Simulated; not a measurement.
**The (100) face of rock-salt TiC (20-atom slab): surface electronic structure**

Wanted: the bands by layer, the work function or ionisation potential, and valence spectra of the (100) face of rock-salt TiC (20-atom slab).

What experiments report for this system:
- Work function, TiC(100) with Ti and C termination: 4.1 eV (quoted literature experimental value). Quoted in “Microstructure, Corrosion and Mechanical Properties of TiC Particles/Al-5Mg Composite Fillers for Tungsten Arc Welding of 5083 Aluminum Alloy”, 2019, pmc:6766326.

Program: an electronic-structure code. Level of theory: DFT, PBEsol, plane-wave PAW, scalar-relativistic; PAW set soft_1. Results are calculated unless marked as measured.

## 1. The structure

The cell holds 20 atoms: 10 C and 10 Ti. Its edges and angles: a = 3.054 Å, b = 4.319 Å, c = 32.434 Å, α = 90.0°, β = 90.0°, γ = 135.0°. It derives from TiC. How the cell was made: stoichiometric; both faces alike; atoms in the cell: 20. Regions: L1, 2 atoms (1 C and 1 Ti); L2, 2 atoms (1 C and 1 Ti); L3, 2 atoms (1 Ti and 1 C); mid, 4 atoms (2 C and 2 Ti); rest, 10 atoms (5 C and 5 Ti). Vacuum lies along c.

## 2. Relaxing the atoms

Levels and vacuum steps follow bond lengths, so the atoms are relaxed first. 8 atoms are held to stand for the bulk.

File input.yaml:

```yaml
crystal:
  lattice:
    - [3.0537113452, 0.0, 0.0]
    - [-3.0537113452, 3.0537113452, 0.0]
    - [0.0, 0.0, 32.4337]
  atoms:
    - { symbol: C, position: [1.0, 0.5, 0.799591166] }
    - { symbol: Ti, position: [1.0, 1.0, 0.799591166] }
    - { symbol: C, position: [1.0, 1.0, 0.733015351] }
    - { symbol: Ti, position: [1.0, 0.5, 0.733015351] }
    - { symbol: C, position: [1.0, 0.5, 0.666439537] }
    - { symbol: Ti, position: [1.0, 1.0, 0.666439537] }
    - { symbol: C, position: [1.0, 1.0, 0.599863722] }
    - { symbol: Ti, position: [1.0, 0.5, 0.599863722] }
    - { symbol: C, position: [1.0, 0.5, 0.533287907] }
    - { symbol: Ti, position: [1.0, 1.0, 0.533287907] }
    - { symbol: C, position: [1.0, 1.0, 0.466712093] }
    - { symbol: Ti, position: [1.0, 0.5, 0.466712093] }
    - { symbol: C, position: [1.0, 0.5, 0.400136278] }
    - { symbol: Ti, position: [1.0, 1.0, 0.400136278] }
    - { symbol: C, position: [1.0, 1.0, 0.333560463] }
    - { symbol: Ti, position: [1.0, 0.5, 0.333560463] }
    - { symbol: Ti, position: [1.0, 1.0, 0.266984649] }
    - { symbol: C, position: [1.0, 0.5, 0.266984649] }
    - { symbol: C, position: [1.0, 1.0, 0.200408834] }
    - { symbol: Ti, position: [1.0, 0.5, 0.200408834] }
kpoints:
  mp_grid: { grid: [14, 14, 1] }
scf:
  occupations: { method: fermi_dirac, width: 0.05 }
  n_extra_bands: 16
hamiltonian:
  xc: pbesol
  pseudopotentials: { kind: paw, paw: { folder: soft_1 }, xc_functional: pbe }
output:
  forces: true
  write_potential: true
  volumetric_format: []
relax:
  f_tol: 0.03
  max_steps: 45
  constraints: [{ sites: [6, 7, 8, 9, 10, 11, 12, 13] }]
```

The run is started by

```
> dft run input.yaml --threads 4 --pin off --max-ram 11264MiB --backend cpu --events-out ev --progress --plain --runs-dir out
```

Numbers of over 12 decimals in the logs are rounded to 6 here.

Log:

```text
scf.n_extra_bands = 16 over 80 filled bands (N_el = 160.0): the run solves 96 bands
Engine: dft, aarch64-unknown-linux-gnu
Pseudopotentials: kind: paw
Pseudopotential: C, paw, valence charge 4, recommended cutoff 420 eV (normal), soft_1/C.paw
Pseudopotential: Ti, paw, valence charge 12, recommended cutoff 420 eV (normal), soft_1/Ti.paw
Functional definition: PBEsol
  exchange = pbesol_x
  correlation = pbesol_c
Crystal: 20 atoms, lattice volume = 302.449 Å³
Basis set: ecut = 420 eV, 5869 PW (Γ), exchange–correlation on 48×60×450 points (8 copies of the dense FFT grid, shifted against one another)
Bands: 96, of which v1, the nominal top of the filled ones, is band 80 counted from 1 (79 counted from 0)
Symmetry: 16 space group operations
Space group: P4/nmm (ITA 129), of the structure as read, at distance tolerance 6.7e-5 Å
k-points: 36 of 196
Non-local potential: C, projectors of the file, l = 0: 2, l = 1: 2, l = 2: 1
Non-local potential: Ti, projectors of the file, l = 0: 3, l = 1: 2, l = 2: 3, l = 3: 1
PAW form: soft (Blöchl's): semilocal exchange-correlation on the pseudo side does not see the compensation charge
PAW frozen core: C, regenerated for the run's functional, and the local potential with it (the file was generated under x = pbe(κ = 0.804, μ = 0.219515), c = pbe(β = 0.066725))
PAW frozen core: Ti, regenerated for the run's functional, and the local potential with it (the file was generated under x = pbe(κ = 0.804, μ = 0.219515), c = pbe(β = 0.066725))
PAW one-centre angular grid: C, 110 points (default); XC on 64 Gauss nodes
PAW one-centre angular grid: Ti, 590 points (default); XC on 64 Gauss nodes
Initial density: superposition of atomic densities (neutral atoms: chi_scale 0, normalization atom)
Initial wavefunctions: pseudopotential atomic-orbital guess
Functional: x = pbesol(κ = 0.804, μ = 0.123457), c = pbesol(β = 0.046)
SCF iter   1: F=—  HF=-27246.223221 eV  |F-HF|=—  |Δ(HF+E_count)|=         —  Δρ=1.61e-1  dr2=1.15e2  ethr=3.10e-3  ⟨swp⟩=7.1  Hψ=16553  notcnv=0  defer=18
preconditioner: auto → LDOS  [metal: Δε(μ)=0.056 eV  Ē_g=8.172 eV  σ=0.050 eV  W_gap=0.26  n_scr=76 (ndim 8)  ℏωp=19.1 eV  f_vac=0.286  D(μ)=1.83/eV (n_scr^D=10)  β→1.0]
SCF iter   2: F=—  HF=-27362.509864 eV  |F-HF|=—  |Δ(HF+E_count)|=    1.16e2  Δρ=4.85e-1  dr2=4.22e3  ethr=3.10e-3  ⟨swp⟩=14.9  Hψ=27082  notcnv=0  defer=259  recentre
SCF iter   3: F=—  HF=-27224.983003 eV  |F-HF|=—  |Δ(HF+E_count)|=    1.38e2  Δρ=5.49e-2  dr2=2.94e1  ethr=3.10e-3  ⟨swp⟩=12.6  Hψ=20564  notcnv=0  defer=98
SCF iter   4: F=—  HF=-27222.824166 eV  |F-HF|=—  |Δ(HF+E_count)|=    2.16e0  Δρ=3.56e-2  dr2=1.83e1  ethr=3.10e-3  ⟨swp⟩=6.5  Hψ=8894  notcnv=0  defer=236
SCF iter   5: F=—  HF=-27222.034731 eV  |F-HF|=—  |Δ(HF+E_count)|=   7.89e-1  Δρ=1.49e-2  dr2=6.01e0  ethr=3.10e-3  ⟨swp⟩=6.0  Hψ=6717  notcnv=0  defer=196
SCF iter   6: F=—  HF=-27221.857086 eV  |F-HF|=—  |Δ(HF+E_count)|=   1.78e-1  Δρ=7.24e-3  dr2=1.09e0  ethr=3.10e-3  ⟨swp⟩=4.6  Hψ=4909  notcnv=0  defer=213
SCF iter   7: F=—  HF=-27221.810397 eV  |F-HF|=—  |Δ(HF+E_count)|=   4.67e-2  Δρ=3.36e-3  dr2=3.68e-1  ethr=6.80e-4  ⟨swp⟩=4.0  Hψ=5351  notcnv=0  defer=216
SCF iter   8: F=—  HF=-27221.799915 eV  |F-HF|=—  |Δ(HF+E_count)|=   1.05e-2  Δρ=1.36e-3  dr2=7.06e-2  ethr=2.30e-4  ⟨swp⟩=5.1  Hψ=4779  notcnv=0  defer=228
SCF iter   9: F=—  HF=-27221.798306 eV  |F-HF|=—  |Δ(HF+E_count)|=   1.61e-3  Δρ=3.83e-4  dr2=5.38e-3  ethr=4.41e-5  ⟨swp⟩=2.6  Hψ=3967  notcnv=0  defer=220
SCF iter  10: F=—  HF=-27221.798239 eV  |F-HF|=—  |Δ(HF+E_count)|=   6.67e-5  Δρ=1.02e-4  dr2=6.92e-5  ethr=3.37e-6  ⟨swp⟩=2.5  Hψ=4465  notcnv=0  defer=221
SCF iter  11: F=-27221.798245 eV  HF=-27221.798258 eV  |F-HF|=1.35e-5  |Δ(HF+E_count)|=   1.88e-5  Δρ=5.14e-5  dr2=1.44e-5  ethr=1.41e-8  ⟨swp⟩=14.2  Hψ=35274  notcnv=0
SCF 1 converged in 11 iterations: F = -27221.798245 eV  dr2 = 1.44e-5
  greatest PAW one-centre occupation: 0.998 electrons in one spin orbital (limit 2), on the Ti atom at site 16 (counted from 0), in its partial waves of l = 0
relax step   1: F+E_penalty+E_count = -27221.79824479 eV  Δ(F+E_penalty+E_count) = +0.000e0 eV  max|allowed force component| = 1.610e0 eV/Å  Δτ_max = 0.0000 Å  (11 SCF iters, dr2 threshold 2.25e-5 eV, accepted)
Initial density: handed on by an earlier stage of this run
Initial wavefunctions: those handed on with the density
iter 1 solved again at ethr=1.76e-4 eV; its pass at ethr=3.10e-3 eV (dr2=2.82e-1 eV) is discarded
SCF iter   1: F=—  HF=-27221.990266 eV  |F-HF|=—  |Δ(HF+E_count)|=         —  Δρ=7.43e-3  dr2=2.88e-1  ethr=1.76e-4  ⟨swp⟩=2.1  Hψ=12367  notcnv=0  defer=220
preconditioner: auto → LDOS  [metal: Δε(μ)=0.042 eV  Ē_g=6.475 eV  σ=0.050 eV  W_gap=0.20  n_scr=76 (ndim 8)  ℏωp=19.1 eV  f_vac=0.309  D(μ)=2.24/eV (n_scr^D=10)  β→1.0]
SCF iter   2: F=—  HF=-27222.022415 eV  |F-HF|=—  |Δ(HF+E_count)|=   3.21e-2  Δρ=7.33e-3  dr2=4.13e-1  ethr=1.76e-4  ⟨swp⟩=4.6  Hψ=6040  notcnv=0  defer=220
SCF iter   3: F=—  HF=-27221.965314 eV  |F-HF|=—  |Δ(HF+E_count)|=   5.71e-2  Δρ=1.79e-3  dr2=1.39e-2  ethr=1.76e-4  ⟨swp⟩=3.4  Hψ=5338  notcnv=0  defer=212
SCF iter   4: F=—  HF=-27221.963357 eV  |F-HF|=—  |Δ(HF+E_count)|=   1.96e-3  Δρ=6.38e-4  dr2=2.26e-3  ethr=8.67e-6  ⟨swp⟩=2.6  Hψ=5893  notcnv=0  defer=212
SCF iter   5: F=—  HF=-27221.963186 eV  |F-HF|=—  |Δ(HF+E_count)|=   1.71e-4  Δρ=2.01e-4  dr2=3.06e-4  ethr=1.41e-6  ⟨swp⟩=2.3  Hψ=4751  notcnv=0  defer=212
SCF iter   6: F=-27221.963176 eV  HF=-27221.963174 eV  |F-HF|=2.01e-6  |Δ(HF+E_count)|=   1.11e-5  Δρ=5.07e-5  dr2=7.45e-6  ethr=6.25e-8  ⟨swp⟩=11.2  Hψ=34064  notcnv=0
SCF 2 converged in 6 iterations: F = -27221.963176 eV  dr2 = 7.45e-6
  Residual-converged pass: ⟨swp⟩=1.0  Hψ=3601  notcnv=0  max |occ|·‖R‖ = 7.0e-9 eV (tolerance 1.0e-8 eV)  dr2=7.45e-6  dr2_onsite=5.53e-7  max |Δocc| = 1.9e-11
relax step   2: F+E_penalty+E_count = -27221.96317639 eV  Δ(F+E_penalty+E_count) = -1.649e-1 eV  max|allowed force component| = 6.281e-1 eV/Å  Δτ_max = 0.1256 Å  (6 SCF iters, dr2 threshold 1.00e-4 eV, accepted)
SCF iter   1: F=—  HF=-27222.000595 eV  |F-HF|=—  |Δ(HF+E_count)|=         —  Δρ=2.33e-3  dr2=4.00e-2  ethr=2.35e-4  ⟨swp⟩=4.2  Hψ=6512  notcnv=0  defer=221
preconditioner: auto → LDOS  [metal: Δε(μ)=0.044 eV  Ē_g=6.484 eV  σ=0.050 eV  W_gap=0.21  n_scr=76 (ndim 8)  ℏωp=19.1 eV  f_vac=0.309  D(μ)=2.62/eV (n_scr^D=12)  β→1.0]
SCF iter   2: F=—  HF=-27222.003390 eV  |F-HF|=—  |Δ(HF+E_count)|=   2.79e-3  Δρ=2.17e-3  dr2=6.85e-2  ethr=2.50e-5  ⟨swp⟩=2.6  Hψ=6615  notcnv=0  defer=221
SCF iter   3: F=—  HF=-27221.995713 eV  |F-HF|=—  |Δ(HF+E_count)|=   7.68e-3  Δρ=5.44e-4  dr2=1.83e-3  ethr=2.50e-5  ⟨swp⟩=2.2  Hψ=4831  notcnv=0  defer=221
SCF iter   4: F=—  HF=-27221.995431 eV  |F-HF|=—  |Δ(HF+E_count)|=   2.82e-4  Δρ=2.09e-4  dr2=1.70e-4  ethr=1.15e-6  ⟨swp⟩=3.0  Hψ=5474  notcnv=0  defer=220
SCF iter   5: F=-27221.995404 eV  HF=-27221.995416 eV  |F-HF|=1.19e-5  |Δ(HF+E_count)|=   1.49e-5  Δρ=6.78e-5  dr2=1.61e-5  ethr=1.54e-8  ⟨swp⟩=10.9  Hψ=32271  notcnv=0
SCF 3 converged in 5 iterations: F = -27221.995404 eV  dr2 = 1.61e-5
  Residual-converged pass: ⟨swp⟩=1.1  Hψ=3603  notcnv=0  max |occ|·‖R‖ = 7.0e-9 eV (tolerance 1.0e-8 eV)  dr2=1.61e-5  dr2_onsite=9.75e-7  max |Δocc| = 4.0e-11
relax step   3: F+E_penalty+E_count = -27221.99540430 eV  Δ(F+E_penalty+E_count) = -3.223e-2 eV  max|allowed force component| = 1.270e-1 eV/Å  Δτ_max = 0.0345 Å  (5 SCF iters, dr2 threshold 2.47e-5 eV, accepted)
SCF iter   1: F=—  HF=-27221.997715 eV  |F-HF|=—  |Δ(HF+E_count)|=         —  Δρ=6.78e-4  dr2=1.82e-3  ethr=9.09e-6  ⟨swp⟩=2.4  Hψ=6121  notcnv=0  defer=219
preconditioner: auto → LDOS  [metal: Δε(μ)=0.035 eV  Ē_g=6.481 eV  σ=0.050 eV  W_gap=0.17  n_scr=76 (ndim 8)  ℏωp=19.1 eV  f_vac=0.308  D(μ)=2.63/eV (n_scr^D=12)  β→1.0]
SCF iter   2: F=—  HF=-27221.997876 eV  |F-HF|=—  |Δ(HF+E_count)|=   1.62e-4  Δρ=7.66e-4  dr2=3.16e-3  ethr=1.14e-6  ⟨swp⟩=2.1  Hψ=6299  notcnv=0  defer=220
SCF iter   3: F=—  HF=-27221.997408 eV  |F-HF|=—  |Δ(HF+E_count)|=   4.68e-4  Δρ=1.45e-4  dr2=8.53e-5  ethr=1.14e-6  ⟨swp⟩=2.1  Hψ=4716  notcnv=0  defer=220
SCF iter   4: F=—  HF=-27221.997300 eV  |F-HF|=—  |Δ(HF+E_count)|=   1.08e-4  Δρ=3.51e-5  dr2=3.86e-6  ethr=5.33e-8  ⟨swp⟩=3.0  Hψ=5366  notcnv=0  defer=220
SCF iter   5: F=—  HF=-27221.997300 eV  |F-HF|=—  |Δ(HF+E_count)|=   1.06e-8  Δρ=1.75e-5  dr2=1.74e-6  ethr=6.30e-10  ⟨swp⟩=11.6  Hψ=31090  notcnv=0
SCF iter   6: F=-27221.997300 eV  HF=-27221.997300 eV  |F-HF|=2.82e-8  |Δ(HF+E_count)|=   1.82e-7  Δρ=4.09e-6  dr2=4.89e-8  ethr=6.30e-10  ⟨swp⟩=10.3  Hψ=26418  notcnv=0
SCF 4 converged in 6 iterations: F = -27221.997300 eV  dr2 = 4.89e-8
  Residual-converged pass: ⟨swp⟩=1.0  Hψ=3602  notcnv=0  max |occ|·‖R‖ = 7.1e-9 eV (tolerance 1.0e-8 eV)  dr2=4.89e-8  dr2_onsite=3.46e-9  max |Δocc| = 9.7e-12
relax step   4: F+E_penalty+E_count = -27221.99729977 eV  Δ(F+E_penalty+E_count) = -1.895e-3 eV  max|allowed force component| = 9.981e-3 eV/Å  Δτ_max = 0.0062 Å  (6 SCF iters, dr2 threshold 1.01e-6 eV, accepted)
iter 1 solved again at ethr=3.67e-11 eV; its pass at ethr=3.10e-3 eV (dr2=5.88e-8 eV) is discarded
SCF iter   1: F=—  HF=-27221.997310 eV  |F-HF|=—  |Δ(HF+E_count)|=         —  Δρ=4.42e-6  dr2=5.71e-8  ethr=3.67e-11  ⟨swp⟩=1.4  Hψ=8348  notcnv=0  defer=220
SCF iter   2: F=—  HF=-27221.997300 eV  |F-HF|=—  |Δ(HF+E_count)|=   1.06e-5  Δρ=6.16e-6  dr2=1.73e-7  ethr=3.57e-11  ⟨swp⟩=10.2  Hψ=24727  notcnv=0
SCF iter   3: F=-27221.997300 eV  HF=-27221.997300 eV  |F-HF|=6.16e-9  |Δ(HF+E_count)|=   2.88e-8  Δρ=1.51e-6  dr2=7.42e-9  ethr=3.57e-11  ⟨swp⟩=7.4  Hψ=23145  notcnv=0
SCF 5 converged in 3 iterations: F = -27221.997300 eV  dr2 = 7.42e-9
relax step   5: F+E_penalty+E_count = -27221.99729980 eV  Δ(F+E_penalty+E_count) = -2.472e-8 eV  max|allowed force component| = 9.920e-3 eV/Å  Δτ_max = 0.0000 Å  (3 SCF iters, accepted)
NSCF: frozen V_eff on 36 k-points
the search or the solves at the SCF's close seem to have found levels that the self-consistency loop had missed (the run counts 1). By its estimate they hold under 1e-12 electrons; where the run keeps them, the occupations were computed again with them
WARN: The output density's exchange-correlation potential varies sharply where the density is thin. Do not read a vacuum level from v_tot or v_xc, or from such a field of the output density. On a cell that repeats whose density bears no net charge and no dipole along the vacuum's axis use v_es (v_loc + v_h of the components); under efield.dipole_correction with no amplitude use v_es + v_field, which holds any externa [...]
SCF converged after 3 iterations
Free energy (F): -27221.997300 eV
Harris-Foulkes:  -27221.997300 eV  (|F-HF|=6.16e-9)
Internal energy: -27221.975266 eV  (E = F + TS)
E sigma→0 (E₀):  -27221.986283 eV
Entropy (-TS):   -0.022034 eV (-1.102 meV/atom)
Fermi energy:    8.204161 eV
--- Per-component energies (eV) ---
  E_band       = -2115.492860
  E_kinetic    = 3657.001144
  E_local      = -164967.654351  (includes V_loc(G=0)·N_el)
  E_nonlocal   = 844.383168
  E_hartree    = 81093.927763
  E_xc         = -1631.244572
  E_vxc        = -2043.733587  (∫ρ·V_xc dr)
  E_paw        = -11120.420146  (= ΣΔE_a)
  E_vpaw       = -1793.343702  (= ΣTr[D̂ρ^β])
  E_aug_tail   = -0.000620  (compensation charges beyond the density's cutoff)
  E_ewald      = 64900.427497
  E_core_change = 1.604850  (= ΣΔE_core)
  E_smearing   = -0.022034  (= −TS)
  E_closure    = 0.000000  (closes the sum)
  Σ components = -27221.997300   (vs F -27221.997300, Δ=0.00e0)
--- Forces (eV/Å), atoms counted from 1 ---
  atom   1  C     -0.00000000     0.00000000     0.00370721
  atom   2  Ti    -0.00000000     0.00000000    -0.00008386
  atom   3  C     -0.00000000     0.00000000     0.00225915
  atom   4  Ti    -0.00000000    -0.00000000    -0.00520250
  atom   5  C      0.00000000     0.00000000     0.00991973
  atom   6  Ti    -0.00000000    -0.00000000    -0.00244641
  atom   7  C      0.00000000     0.00000000    -0.07802801
  atom   8  Ti     0.00000000     0.00000000    -0.20425904
  atom   9  C      0.00000000     0.00000000     0.02674003
  atom  10  Ti     0.00000000    -0.00000000    -0.03418622
  atom  11  C      0.00000000     0.00000000    -0.02674003
  atom  12  Ti     0.00000000    -0.00000000     0.03418622
  atom  13  C      0.00000000    -0.00000000     0.07802801
  atom  14  Ti     0.00000000     0.00000000     0.20425904
  atom  15  C     -0.00000000     0.00000000    -0.00991973
  atom  16  Ti    -0.00000000    -0.00000000     0.00244641
  atom  17  Ti    -0.00000000    -0.00000000     0.00520250
  atom  18  C      0.00000000     0.00000000    -0.00225915
  atom  19  C      0.00000000     0.00000000    -0.00370721
  atom  20  Ti    -0.00000000     0.00000000     0.00008386
  max |Σ_I F_I| component: 3.87e-17 eV/Å
--- Band table (eV; the first three rows and the last of 36) ---
  k-point 0: bands = [... 76 lower, 8.1140, 8.2487, 8.2681, 8.2681, 8.5461, 8.5461, 8.5662, 8.6359, ... 12 higher]
  k-point 1: bands = [... 76 lower, 8.2295, 8.3092, 8.3182, 8.3220, 8.3223, 8.4347, 8.5433, 8.6873, ... 12 higher]
  k-point 2: bands = [... 76 lower, 7.7328, 7.8512, 8.1008, 8.1433, 8.7479, 8.7622, 8.7856, 8.8758, ... 12 higher]
  k-point 35: bands = [... 76 lower, 7.4604, 7.4604, 7.6669, 7.6669, 8.5763, 8.5763, 8.6326, 8.6326, ... 12 higher]
--- Relaxed structure (5 steps of the walk, 5 accepted, 0 SCFs on fresh bases) ---
  F+E_penalty+E_count = -27221.99729980 eV   max|allowed force component| = 9.920e-3 eV/Å
  atoms:
    - { symbol: C, position: [1.000000, 0.500000, 0.798846] }
    - { symbol: Ti, position: [1.000000, 1.000000, 0.795481] }
    - { symbol: C, position: [1.000000, 1.000000, 0.732108] }
    - { symbol: Ti, position: [1.000000, 0.500000, 0.731236] }
    - { symbol: C, position: [1.000000, 0.500000, 0.666125] }
    - { symbol: Ti, position: [1.000000, 1.000000, 0.665614] }
    - { symbol: C, position: [1.000000, 1.000000, 0.599863722] }
    - { symbol: Ti, position: [1.000000, 0.500000, 0.599863722] }
    - { symbol: C, position: [1.000000, 0.500000, 0.533287907] }
    - { symbol: Ti, position: [1.000000, 1.000000, 0.533287907] }
    - { symbol: C, position: [1.000000, 1.000000, 0.466712093] }
    - { symbol: Ti, position: [1.000000, 0.500000, 0.466712093] }
    - { symbol: C, position: [1.000000, 0.500000, 0.400136278] }
    - { symbol: Ti, position: [1.000000, 1.000000, 0.400136278] }
    - { symbol: C, position: [1.000000, 1.000000, 0.333875] }
    - { symbol: Ti, position: [1.000000, 0.500000, 0.334386] }
    - { symbol: Ti, position: [1.000000, 1.000000, 0.268764] }
    - { symbol: C, position: [1.000000, 0.500000, 0.267892] }
    - { symbol: C, position: [1.000000, 1.000000, 0.201154] }
    - { symbol: Ti, position: [1.000000, 0.500000, 0.204519] }
```

Run time: 1.7 min. Hardware: 4 threads of Arm Neoverse V2, shared host; peak memory 1.5 GiB.

Relaxation path:

| step | energy less that of the first step (eV) | largest force component (eV/Å) |
| --- | --- | --- |
| 1 | 0.0000 | 1.6099 |
| 2 | -0.1649 | 0.6281 |
| 3 | -0.1972 | 0.1270 |
| 4 | -0.1991 | 0.0100 |
| 5 | -0.1991 | 0.0099 |

The run keeps the 16 symmetry operations that it works with, so distortions that break them were not tested.

The atoms that moved most (Å):

| atom | dx | dy | dz | length |
| --- | --- | --- | --- | --- |
| Ti20 | 0.000 | 0.000 | 0.133 | 0.133 |
| Ti2 | 0.000 | 0.000 | -0.133 | 0.133 |
| Ti17 | 0.000 | 0.000 | 0.058 | 0.058 |
| Ti4 | 0.000 | 0.000 | -0.058 | 0.058 |
| C3 | 0.000 | 0.000 | -0.029 | 0.029 |
| C18 | 0.000 | 0.000 | 0.029 | 0.029 |
| Ti16 | 0.000 | 0.000 | 0.027 | 0.027 |
| Ti6 | 0.000 | 0.000 | -0.027 | 0.027 |

The relaxed structure:

```cif
data_structure
_symmetry_space_group_name_H-M 'P 1'
_symmetry_Int_Tables_number 1
_cell_length_a 3.0537
_cell_length_b 4.3186
_cell_length_c 32.4337
_cell_angle_alpha 90.000
_cell_angle_beta 90.000
_cell_angle_gamma 135.000
_cell_volume 302.45
loop_
_atom_site_label
_atom_site_type_symbol
_atom_site_fract_x
_atom_site_fract_y
_atom_site_fract_z
_atom_site_occupancy
C1 C 0.00000 0.50000 0.79885 1
Ti2 Ti 0.00000 0.00000 0.79548 1
C3 C 0.00000 0.00000 0.73211 1
Ti4 Ti 0.00000 0.50000 0.73124 1
C5 C 0.00000 0.50000 0.66612 1
Ti6 Ti 0.00000 0.00000 0.66561 1
C7 C 0.00000 0.00000 0.59986 1
Ti8 Ti 0.00000 0.50000 0.59986 1
C9 C 0.00000 0.50000 0.53329 1
Ti10 Ti 0.00000 0.00000 0.53329 1
C11 C 0.00000 0.00000 0.46671 1
Ti12 Ti 0.00000 0.50000 0.46671 1
C13 C 0.00000 0.50000 0.40014 1
Ti14 Ti 0.00000 0.00000 0.40014 1
C15 C 0.00000 0.00000 0.33388 1
Ti16 Ti 0.00000 0.50000 0.33439 1
Ti17 Ti 0.00000 0.00000 0.26876 1
C18 C 0.00000 0.50000 0.26789 1
C19 C 0.00000 0.00000 0.20115 1
Ti20 Ti 0.00000 0.50000 0.20452 1
```

This step gave:

```
free energy               : -27221.9973 eV
energy at zero smearing   : -27221.9863 eV
smearing term TS          : 0.02203 eV
Fermi energy              : 8.204 eV
symmetry operations       : 16
work function, upper face : 4.588 eV
work function, lower face : 4.588 eV
```

The relaxation ends 10.0 meV an atom lower, with a largest force component of 0.0099 eV/Å on the free atoms.

(Continued in part 2 of 3.)

[Logs are printed without paths, hosts, clocks, repeated set-up lines and the standing remarks that a program may print on its own settings, such as how far it seeks lower states.]

[Hosts, paths, dates, database ids (printed as entryN), source tags and the programs' standing remarks are cut or masked in the printed files.]

[Maps of the electrostatic potential energy from the program leave out the sawtooth potential of an applied field or a dipole correction, so their vacuum need not be flat; work functions include it.]
